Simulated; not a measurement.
Consider Mn3Si, space group Fm-3m.

```
Mn Si
1.0
     0.00000    2.86100    2.86100
     2.86100    0.00000    2.86100
     5.72200    5.72200    0.00000
Mn Si
6 2
Direct
  0.50000 0.50000 0.25000
  0.50000 0.50000 0.75000
  0.25000 0.25000 0.12500
  0.25000 0.25000 0.62500
  0.75000 0.75000 0.37500
  0.75000 0.75000 0.87500
  0.00000 0.00000 0.00000
  0.00000 0.00000 0.50000
```

Level of theory: PBEsol; plane-wave spin-polarised DFT, collinear, PAW, self-consistent single point; PAW set soft_1. Run with cutoff 420 eV, 12×12×6 k-mesh, Fermi-Dirac occupations, smearing width 0.1 eV, search for lower states off, initial order antiferro q=(0,0,1/2) +-+-+-, supercell matrix ([1, 0, 0], [0, 1, 0], [0, 0, 2]), start orbitals atoms, PAW set soft 1, starting moments 3.5 -3.5 3.5 -3.5 3.5 -3.5 0 0 μB. Functional: PBEsol. The cell is a database entry; whether it is the phase that this substance takes at low temperature was not checked, so the results belong to this structure alone. The program's own search for lower states was off in the run that this rests on.

Give the site moment at this level of theory.

Opposed moments of equal size cancel, so the cell has no net moment. Symmetry leaves 3 kinds of site among the 8 atoms, and equivalent atoms carry values of equal size. Of the site moment by atom, the largest in size is 2.25 μB, on Mn1.

Site moment by atom:

```
atom  site moment (μB)
 Mn1              2.25
 Mn2             -2.25
 Mn3             -0.49
 Mn4              0.49
 Mn5             -0.49
 Mn6              0.49
 Si7              0.00
 Si8              0.00
```

Run time: 16 s on 4 threads of Arm Neoverse V2, shared host (SCF, PBEsol, spin-polarised, Mn3Si, 8 atoms, k-mesh 12×12×6, cutoff 420 eV).

[Logs and program files are shortened in this print: banners, set-up blocks, solver, clock and traceback lines can be left out without a mark of their own.]

[Logs are printed without paths, hosts, clocks, repeated set-up lines and the standing remarks that a program may print on its own settings, such as how far it seeks lower states.]

[Hosts, paths, dates, database ids (printed as entryN), source tags and the programs' standing remarks are cut or masked in the printed files.]

[Where a cell is said to come from a database of computed structures, the database is the Materials Project.]
